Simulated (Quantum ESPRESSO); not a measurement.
## BN: electronic free energy of the static lattice less the lowest against volume, fitted and tested on a withheld row

System: BN, 1 B and 1 N in the cell, space group F-43m. From the study “BN (F-43m): the optical phonon under strain”.

Method: DFT LDA, scalar-relativistic, plane waves, PseudoDojo norm-conserving pseudopotentials (Quantum ESPRESSO 7.5). Settings shared by all rows: cutoff 92 Ry, 12×12×12 k-mesh, fixed occupations, SCF threshold 1.00e-12 Ry.

Each row is one run; the cell is scaled evenly and the fractional positions agree within 0.0002.

The table, with one value held back (times on 4 MPI ranks of Arm Neoverse V2, shared host):

```tsv
volume (Å³/atom)	electronic free energy of the static lattice less the lowest (meV/atom)	time
5.3974	28.50	3.7 s
5.5696	6.81	3.6 s
5.7419	0.00	3.2 s
5.9141	?	3.2 s
6.0864	23.52	3.9 s
```

Q: Fit the rows given and predict the electronic free energy of the static lattice less the lowest at volume = 5.9141 Å³/atom.

**Law.** Energy against volume follows the Birch–Murnaghan form, which is a polynomial in the Eulerian strain: second order (which fixes B′ at 4), a parabola in t = (V/5.7419)^(−2/3) − 1. In symbols, E = c0 + c1 t + c2 t², with electronic free energy of the static lattice less the lowest in meV/atom.

**Fit.** Least squares on 4 rows gives c0 = 0.031743, c1 = -2.3123 and c2 = 16116.4.

```tsv
volume (Å³/atom)	t	computed	fit	computed − fit
5.3974	0.042111	28.50	28.514	-0.014
5.5696	0.020519	6.81	6.770	0.040
5.7419	0	0.00	0.032	-0.032
6.0864	-0.0381	23.52	23.514	0.006
```

The slope vanishes at t = 7.17e-5, so the minimum lies at V = 5.7419 × (1 + t)^(−3/2) = 5.741 Å³/atom. There B = V d²E/dV² = (4/9)(1 + t)² (d²E/dt²) / V = 400 GPa.

**Prediction.** At volume = 5.9141 Å³/atom, t = -0.019507, so the law predicts 6.209 meV/atom. The computed value is 6.13 meV/atom, 0.079 below the prediction. The row lies between fitted rows, so this is an interpolation.

[Host names and launcher messages were left out of these logs when they were recorded.]

[Logs are printed without paths, hosts, clocks, repeated set-up lines and the standing remarks that a program may print on its own settings, such as how far it seeks lower states.]

[Hosts, paths, dates, database ids (printed as entryN), source tags and the programs' standing remarks are cut or masked in the printed files.]
